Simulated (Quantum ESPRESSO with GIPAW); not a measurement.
# From a shielding tensor to span, skew and asymmetry: 17O in SiO2

A GIPAW calculation (PBEsol, plane-wave PAW, Quantum ESPRESSO with GIPAW in a patched development version; no macroscopic shape term) gives this shielding tensor, in ppm and Cartesian axes, for one O site of SiO2 (atom 5; bridging Si-O-Si, 149°; site symmetry 2):

```
    183.89        0.00        0.00
      0.00      263.79      -29.84
      0.00      -30.57      193.74
```

The cell is the P6_322 form of a database entry, atoms relaxed, static and at 0 K.

**Task.** Find the isotropic shielding, the principal values, span and skew, and the reduced anisotropy and asymmetry.

1. The isotropic value is a third of the trace: (183.89 + 263.79 + 193.74) / 3 = 213.8 ppm.

2. Line positions depend to first order on the symmetric part alone, (σ + σᵀ)/2. The antisymmetric part, at most 0.4 ppm here, drops out. Less the isotropic value, the symmetric part is

```
    -29.92        0.00        0.00
      0.00       49.98      -30.20
      0.00      -30.20      -20.07
```

3. For this traceless matrix D, let p = tr(D²)/6 = 936.8 and q = det(D)/2 = 28650. With φ = arccos(q / p^(3/2)) / 3 = 0.74°, the eigenvalues are 2√p cos(φ + 120°·m): 61.2, -29.9 and -31.3. So σ11 = 182.5, σ22 = 183.9 and σ33 = 275.0 ppm.

4. Span Ω = σ33 − σ11 = 92.5 ppm. Skew κ = 3(σ_iso − σ22)/Ω = 0.97.

5. In the Haeberlen order, zz is the value farthest from σ_iso (275.0), yy the nearest (183.9). The reduced anisotropy is σ_zz − σ_iso = 61.2 ppm and η = (σ_yy − σ_xx)/(σ_zz − σ_iso) = 0.02.

6. From the shielding alone, a static powder pattern of a rigid site is 92.5 ppm wide, with its peak 91.1 ppm from the most shielded edge; the quadrupolar coupling of this nucleus reshapes it and can swamp it.

Wall times in the study that this comes from, which may hold more runs than are used here (PBEsol, SiO2, 12 atoms, k-mesh 4×4×2, cutoff 55 Ry), all on 4 MPI ranks of Arm Neoverse V1, shared host:

| program | run | wall time |
| --- | --- | --- |
| Quantum ESPRESSO's pw.x | SCF | 88 s |
| Quantum ESPRESSO's gipaw.x | NMR shieldings | 5.8 min |

Each time is that of one step. Some steps read the files of earlier runs, which need not all be listed here.

[Banner, clock, file and message-heading lines were taken out of the pw.x and gipaw.x logs.]

[Logs are printed without paths, hosts, clocks, repeated set-up lines and the standing remarks that a program may print on its own settings, such as how far it seeks lower states.]

[Hosts, paths, dates, database ids (printed as entryN), source tags and the programs' standing remarks are cut or masked in the printed files.]

[This study's Quantum ESPRESSO runs used a patched development version (8.0dev).]
